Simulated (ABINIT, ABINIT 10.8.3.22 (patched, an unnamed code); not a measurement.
## SiC (F-43m): changed settings of a GW run in ABINIT

Aim: change inputs of a GW run on SiC (F-43m) and see what moves.

Program: ABINIT 10.8.3.22 (patched build). Level of theory: PBE and many-body steps on it, plane waves. Results are calculated unless marked as measured.

## 1. Set-up

Symmetry: F-43m, No. 216, cubic system. The conventional cell has a = 4.358 Å, b = 4.358 Å, c = 4.358 Å, α = 90.00°, β = 90.00°, γ = 90.00°. Nearest to Si lie 4 C at 1.89 Å. Nearest to C lie 4 Si at 1.89 Å. Farther neighbours are not listed.

As a file:

```cif
data_structure
_symmetry_space_group_name_H-M 'F-43m'
_symmetry_Int_Tables_number 216
_cell_length_a 4.3580
_cell_length_b 4.3580
_cell_length_c 4.3580
_cell_angle_alpha 90.000
_cell_angle_beta 90.000
_cell_angle_gamma 90.000
_cell_volume 82.77
loop_
_atom_site_label
_atom_site_type_symbol
_atom_site_symmetry_multiplicity
_atom_site_Wyckoff_symbol
_atom_site_fract_x
_atom_site_fract_y
_atom_site_fract_z
_atom_site_occupancy
Si1 Si 4 a 0.00000 0.00000 0.00000 1
C1 C 4 d 0.25000 0.25000 0.75000 1
```

The cell and positions come from the Crystallography Open Database and are kept as given unless a step says otherwise.

## 2. Screening, 6×6×6 mesh, 29 bands, screening to 141.5 eV

This step: ABINIT 10.8.3.22 (patched build); RPA screening on PBE, plane waves, norm-conserving pseudopotentials.

The RPA dielectric matrix is built and inverted for each q.

The input, run.abi:

```
acell 3*1.0 Angstrom
rprim 
  -0.000000000000 2.179000000000 2.179000000000
  2.179000000000 -0.000000000000 2.179000000000
  2.179000000000 2.179000000000 -0.000000000000
ntypat 2
znucl 14 6
natom 2
typat 1 2
xred 
  0.000000000000 0.000000000000 0.000000000000
  0.250000000000 0.250000000000 0.250000000000
pp_dirpath "pseudos"
pseudos "Si.upf, C.upf"
ecut 37
ngkpt 6 6 6
nshiftk 1
shiftk 0 0 0
kptopt 1
chksymbreak 0
istwfk *1
occopt 1
irdwfk 1
optdriver 3
nband 29
ecuteps 5.2
inclvkb 2
awtr 1
symchi 1
indata_prefix "in"
outdata_prefix "out"
tmpdata_prefix "tmp"
```

On the command line:

```sh
> abinit run.abi > log
```

Output:

```text
.Version 10.8.3.22 of ABINIT. v10.8.2 released Aug 2026.

 Symmetries : space group F-4 3 m (#216); Bravais cF (face-center cubic)
[... echo of the input left out ...]
== DATASET  1 ==================================================================
-   mpi_nproc: 1, omp_nthreads: -1 (-1 if OMP is not activated)

--- !DatasetInfo
iteration_state: {dtset: 1, }
dimensions: {natom: 2, nkpt: 16, mband: 29, nsppol: 1, nspinor: 1, nspden: 1, mpw: 1524, }
cutoff_energies: {ecut:  37.0, pawecutdg:  -1.0, }
electrons: {nelect:   8.00000000E+00, charge:   0.00000000E+00, occopt:   1.00000000E+00, tsmear:   1.00000000E-02, }

 SCREENING: Calculation of the susceptibility and dielectric matrices

 Based on a program developped by R.W. Godby, V. Olevano, G. Onida, and L. Reining.
 Incorporated in ABINIT by V. Olevano, G.-M. Rignanese, and M. Torrent.
.Using double precision arithmetic ; gwpc =  8

[... cell and pseudopotentials left out ...]
--------------------------------------------------------------------------------

 ==== K-mesh for the wavefunctions ====
 Number of points in the irreducible wedge :    16
[... list of points left out ...]
 Together with 24 symmetry operations and time-reversal symmetry
 yields   216 points in the full Brillouin Zone.

 ==== Q-mesh for the screening function ====
 Number of points in the irreducible wedge :    16
[... list of points left out ...]
 Together with 24 symmetry operations and time-reversal symmetry
 yields   216 points in the full Brillouin Zone.

 setmesh: FFT mesh size selected  =    24x   24x   24
          total number of points  =        13824

 vcoul_init : cutoff-mode = AUXILIARY_FUNCTION
 q-points for optical limit:   1
     1)      0.000010    0.000020    0.000030

- screening: taking advantage of time-reversal symmetry
- Maximum band index for partially occupied states nbvw = 4
- Remaining bands to be divided among processors   nbcw = 25
- Number of bands treated by each node ~25

 Number of electrons calculated from density =    8.0000; Expected =    8.0000
 average of density, n =  0.057292
 r_s =    1.6092
 omega_plasma =   23.0888 [eV]

 calculating chi0 at frequencies [eV] :
  1    0.000000E+00    0.000000E+00
  2    0.000000E+00    2.308880E+01

--------------------------------------------------------------------------------
  q-point number  1        q = ( 0.000000, 0.000000, 0.000000) [r.l.u.]
--------------------------------------------------------------------------------
[... chi0 elements left out ...]
 For q-point:  0.000010 0.000020 0.000030
  dielectric constant =   7.0859
  dielectric constant without local fields =   7.7401

  Average fulfillment of the sum rule on Im[epsilon] for q-point    1 :     60.59  [%]
[... wings left out ...]
  q-point number  2        q = ( 0.166667, 0.000000, 0.000000) [r.l.u.]
--------------------------------------------------------------------------------
[... chi0 elements left out ...]
  Average fulfillment of the sum rule on Im[epsilon] for q-point    2 :     86.33  [%]

 [... 14 further q-points ...]
```

Wall time 20 s (1 MPI rank of Arm Neoverse V2, shared host); peak memory 0.18 GiB.

This step gave:

```yaml
eps_infinity_with_local_fields_on_this_mesh_along_the_program_s_q_direction: 7.086
the_same_without_local_fields: 7.740
plasma_frequency: 23.09 eV
plane_waves_in_the_screening_matrix: 65
```

Local fields lower ε∞ by 8 %.

## 3. Base

The self-energy is evaluated for the states that the input lists, and the levels follow from it, in one-shot runs by the linearised quasiparticle equation.

This step: G0W0 on PBE, plane waves, norm-conserving pseudopotentials.

run.abi, as its differences from that of step 2:

```diff
@@ -23,8 +23,17 @@
 irdwfk 1
-optdriver 3
+optdriver 4
 nband 29
+gwcalctyp 0
+ecutsigx 37
+symsigma 1
+nkptgw 2
+kptgw 
+  0.0000000000 0.0000000000 0.0000000000
+  0.5000000000 0.5000000000 0.0000000000
+bdgw 
+  2 8
+  3 6
 ecuteps 5.2
-inclvkb 2
-awtr 1
-symchi 1
+irdscr 1
+ppmodel 1
 indata_prefix "in"
```

On the command line:

```sh
> abinit run.abi > log
```

Output:

```text
.Version 10.8.3.22 of ABINIT. v10.8.2 released Aug 2026.

 Symmetries : space group F-4 3 m (#216); Bravais cF (face-center cubic)
[... echo of the input left out ...]
== DATASET  1 ==================================================================
-   mpi_nproc: 1, omp_nthreads: -1 (-1 if OMP is not activated)

--- !DatasetInfo
iteration_state: {dtset: 1, }
dimensions: {natom: 2, nkpt: 16, mband: 29, nsppol: 1, nspinor: 1, nspden: 1, mpw: 1524, }
cutoff_energies: {ecut:  37.0, pawecutdg:  -1.0, }
electrons: {nelect:   8.00000000E+00, charge:   0.00000000E+00, occopt:   1.00000000E+00, tsmear:   1.00000000E-02, }

 SIGMA: Calculation of the GW corrections

 Based on a program developped by R.W. Godby, V. Olevano, G. Onida, and L. Reining.
 Incorporated in ABINIT by V. Olevano, G.-M. Rignanese, and M. Torrent.
.Using double precision arithmetic ; gwpc =  8

[... cell and pseudopotentials left out ...]
--------------------------------------------------------------------------------

 ==== K-mesh for the wavefunctions ====
 Number of points in the irreducible wedge :    16
[... list of points left out ...]
 Together with 24 symmetry operations and time-reversal symmetry
 yields   216 points in the full Brillouin Zone.

 ==== Q-mesh for screening function ====
 Number of points in the irreducible wedge :    16
[... list of points left out ...]
 Together with 24 symmetry operations and time-reversal symmetry
 yields   216 points in the full Brillouin Zone.

 vcoul_init : cutoff-mode = AUXILIARY_FUNCTION
 q-points for optical limit:   1
     1)      0.000010    0.000020    0.000030
 setmesh: FFT mesh size selected  =    32x   32x   32
          total number of points  =        32768

 Number of electrons calculated from density =    8.0000; Expected =    8.0000
 average of density, n =  0.057292
 r_s =    1.6092
 omega_plasma =   23.0888 [eV]

 === KS Band Gaps ===
  >>>> For spin  1
   Minimum direct gap =   4.5530 [eV], located at k-point      :   0.5000  0.5000  0.0000
   Fundamental gap    =   1.3613 [eV], Top of valence bands at :   0.0000  0.0000  0.0000
                                       Bottom of conduction at :   0.5000  0.5000  0.0000
 SIGMA fundamental parameters:
 PLASMON POLE MODEL  1
 number of plane-waves for SigmaX                 1459
 number of plane-waves for SigmaC and W             65
 number of plane-waves for wavefunctions          1459
 number of bands                                    29
 number of independent spin polarizations            1
 number of spinorial components                      1
 number of k-points in IBZ                          16
 number of q-points in IBZ                          16
 number of symmetry operations                      24
 number of k-points in BZ                          216
 number of q-points in BZ                          216
 number of frequencies for dSigma/dE                 9
 frequency step for dSigma/dE [eV]                0.25
 number of omega for Sigma on real axis              0
 max omega for Sigma on real axis  [eV]           0.00
 zcut for avoiding poles [eV]                     0.10

 EPSILON^-1 parameters (SCR file):
 dimension of the eps^-1 matrix on file             65
 dimension of the eps^-1 matrix used                65
 number of plane-waves for wavefunctions          1459
 number of bands                                    29
 number of q-points in IBZ                          16
 number of frequencies                               2
 number of real frequencies                          1
 number of imag frequencies                          1

 matrix elements of self-energy operator (all in [eV])

 Perturbative Calculation

--- !SelfEnergy_ee
iteration_state: {dtset: 1, }
kpoint     : [   0.000,    0.000,    0.000, ]
spin       : 1
KS_gap     :    6.223
QP_gap     :    7.114
Delta_QP_KS:    0.891
data: !SigmaeeData |
     Band     E0 <VxcDFT>   SigX SigC(E0)      Z dSigC/dE  Sig(E)    E-E0       E
        2   6.835 -14.930 -17.579   2.518   0.797  -0.255 -15.035  -0.105   6.730
        3   6.835 -14.930 -17.579   2.518   0.797  -0.255 -15.035  -0.105   6.730
        4   6.835 -14.930 -17.579   2.518   0.797  -0.255 -15.035  -0.105   6.730
        5  13.058 -13.213  -7.543  -4.680   0.794  -0.259 -12.427   0.786  13.844
        6  14.146 -11.327  -5.827  -4.659   0.806  -0.241 -10.649   0.678  14.824
        7  14.146 -11.327  -5.827  -4.659   0.806  -0.241 -10.649   0.678  14.824
        8  14.146 -11.327  -5.827  -4.659   0.806  -0.241 -10.649   0.678  14.824

--- !SelfEnergy_ee
iteration_state: {dtset: 1, }
kpoint     : [   0.500,    0.500,    0.000, ]
spin       : 1
KS_gap     :    4.553
QP_gap     :    5.500
Delta_QP_KS:    0.947
data: !SigmaeeData |
     Band     E0 <VxcDFT>   SigX SigC(E0)      Z dSigC/dE  Sig(E)    E-E0       E
        3   3.643 -13.567 -17.441   3.223   0.786  -0.272 -14.079  -0.511   3.132
        4   3.643 -13.567 -17.441   3.223   0.786  -0.272 -14.079  -0.511   3.132
        5   8.196 -10.505  -6.372  -3.603   0.822  -0.216 -10.069   0.436   8.632
        6  11.168 -10.770  -5.961  -4.031   0.825  -0.212 -10.129   0.641  11.810

== END DATASET(S) ==============================================================
================================================================================

 -outvars: echo values of variables after computation  --------
           etotal      0.0000000000E+00
            nband          29
             nkpt          16
          spgroup         216
 [... the other variables as echoed above ...]

 Calculation completed.
```

The job ended after 3.6 s (1 MPI rank; peak memory 0.18 GiB).

This step gave:

- G0W0 gap on the points computed: 1.902 eV
- starting gap on the mesh: 1.361 eV
- k of the valence top: 0, 0, 0
- k of the conduction bottom: 0.5, 0.5, 0
- Z at the valence top: 0.797
- Z at the conduction bottom: 0.822
- least direct G0W0 gap on the computed points: 5.5 eV

The gap on the mesh goes from 1.36 eV to 1.90 eV, a correction of +0.54 eV.

## 4. Fewer bands in the self-energy

run.abi, as its differences from that of step 3:

```diff
@@ -24,3 +24,3 @@
 optdriver 4
-nband 29
+nband 24
 gwcalctyp 0
```

On the command line:

```sh
> abinit run.abi > log
```

Output:

```text
.Version 10.8.3.22 of ABINIT. v10.8.2 released Aug 2026.

 Symmetries : space group F-4 3 m (#216); Bravais cF (face-center cubic)
[... echo of the input left out ...]
== DATASET  1 ==================================================================
-   mpi_nproc: 1, omp_nthreads: -1 (-1 if OMP is not activated)

--- !DatasetInfo
iteration_state: {dtset: 1, }
dimensions: {natom: 2, nkpt: 16, mband: 24, nsppol: 1, nspinor: 1, nspden: 1, mpw: 1524, }
cutoff_energies: {ecut:  37.0, pawecutdg:  -1.0, }
electrons: {nelect:   8.00000000E+00, charge:   0.00000000E+00, occopt:   1.00000000E+00, tsmear:   1.00000000E-02, }

 SIGMA: Calculation of the GW corrections

 Based on a program developped by R.W. Godby, V. Olevano, G. Onida, and L. Reining.
 Incorporated in ABINIT by V. Olevano, G.-M. Rignanese, and M. Torrent.
.Using double precision arithmetic ; gwpc =  8

[... cell and pseudopotentials left out ...]
--------------------------------------------------------------------------------

 ==== K-mesh for the wavefunctions ====
 Number of points in the irreducible wedge :    16
[... list of points left out ...]
 Together with 24 symmetry operations and time-reversal symmetry
 yields   216 points in the full Brillouin Zone.

 ==== Q-mesh for screening function ====
 Number of points in the irreducible wedge :    16
[... list of points left out ...]
 Together with 24 symmetry operations and time-reversal symmetry
 yields   216 points in the full Brillouin Zone.

 vcoul_init : cutoff-mode = AUXILIARY_FUNCTION
 q-points for optical limit:   1
     1)      0.000010    0.000020    0.000030
 setmesh: FFT mesh size selected  =    32x   32x   32
          total number of points  =        32768

 Number of electrons calculated from density =    8.0000; Expected =    8.0000
[...]
number of omega for Sigma on real axis              0
 max omega for Sigma on real axis  [eV]           0.00
 zcut for avoiding poles [eV]                     0.10

 EPSILON^-1 parameters (SCR file):
 dimension of the eps^-1 matrix on file             65
 dimension of the eps^-1 matrix used                65
 number of plane-waves for wavefunctions          1459
 number of bands                                    29
 number of q-points in IBZ                          16
 number of frequencies                               2
 number of real frequencies                          1
 number of imag frequencies                          1

 matrix elements of self-energy operator (all in [eV])

 Perturbative Calculation

--- !SelfEnergy_ee
iteration_state: {dtset: 1, }
kpoint     : [   0.000,    0.000,    0.000, ]
spin       : 1
KS_gap     :    6.223
QP_gap     :    7.096
Delta_QP_KS:    0.873
data: !SigmaeeData |
     Band     E0 <VxcDFT>   SigX SigC(E0)      Z dSigC/dE  Sig(E)    E-E0       E
        2   6.835 -14.930 -17.579   2.621   0.798  -0.254 -14.952  -0.023   6.812
        3   6.835 -14.930 -17.579   2.621   0.798  -0.254 -14.952  -0.023   6.812
        4   6.835 -14.930 -17.579   2.621   0.798  -0.254 -14.952  -0.023   6.812
[...]
--- !SelfEnergy_ee
iteration_state: {dtset: 1, }
kpoint     : [   0.500,    0.500,    0.000, ]
spin       : 1
KS_gap     :    4.553
QP_gap     :    5.497
Delta_QP_KS:    0.944
data: !SigmaeeData |
     Band     E0 <VxcDFT>   SigX SigC(E0)      Z dSigC/dE  Sig(E)    E-E0       E
[...]
5   8.196 -10.505  -6.372  -3.531   0.823  -0.215 -10.010   0.495   8.692
        6  11.168 -10.770  -5.961  -3.940   0.826  -0.211 -10.053   0.717  11.886

== END DATASET(S) ==============================================================
================================================================================

 -outvars: echo values of variables after computation  --------
           etotal      0.0000000000E+00
            nband          24
             nkpt          16
          spgroup         216
 [... the other variables as echoed above ...]

 Calculation completed.
```

Elapsed: 3.3 s, on 1 MPI rank; peak memory 0.16 GiB.

This step gave:

```
G0W0 gap on the points computed              : 1.88 eV
starting gap on the mesh                     : 1.361 eV
k of the valence top                         : 0, 0, 0
k of the conduction bottom                   : 0.5, 0.5, 0
Z at the valence top                         : 0.798
Z at the conduction bottom                   : 0.823
least direct G0W0 gap on the computed points : 5.497 eV
```

## 5. Side by side

Times are wall times on 1 MPI rank of Arm Neoverse V2, shared host, good to a factor of about two. A run's time includes the screening step that it read.

| run | mesh | bands | screening cutoff (eV) | DFT gap (eV) | gap on the mesh (eV) | direct (eV) | ε∞ used | time |
| --- | --- | --- | --- | --- | --- | --- | --- | --- |
| base | 6×6×6 | 29 | 141.5 | 1.361 | 1.902 | 5.500 | 7.09 | 23 s |
| fewer bands in the self-energy | 6×6×6 | 24 | 141.5 | 1.361 | 1.880 | 5.497 | 7.09 | 23 s |

## 6. Outcome

```
base                           : 1.902 eV
fewer bands in the self-energy : 1.880 eV
known limits                   : not at the basis limit
```

In words: Fewer bands in the self-energy: −0.022 eV against base (keys changed: nband). Bands and cutoff are finite, so the gap is not at the basis limit. The miss can reach some tenths of an eV and take either sign; the mesh is an error of its own. In the G0W0 runs levels were corrected at 2 k points alone, so a gap called «on the mesh» is the least over those, and an edge elsewhere would be missed.

[Paths, hosts, dates, memory and timing lines, banners, echoed tables and standing remarks are left out of the program output.]

[Logs are printed without paths, hosts, clocks, repeated set-up lines and the standing remarks that a program may print on its own settings, such as how far it seeks lower states.]

[Runs of the session that timed out or met a known fault of the program may be left out.]

[Hosts, paths, dates, database ids (printed as entryN), source tags and the programs' standing remarks are cut or masked in the printed files.]

[G0W0 gaps are taken among the corrected bands and points alone; a level outside them can change the order at an edge.]

[Where the unnamed code stands beside ABINIT at settings called matched, ABINIT's density can come from a denser mesh and the files from another edition; pairs whose starting gaps differed by over 0.03 eV were left out, so agreement reads better than it is.]
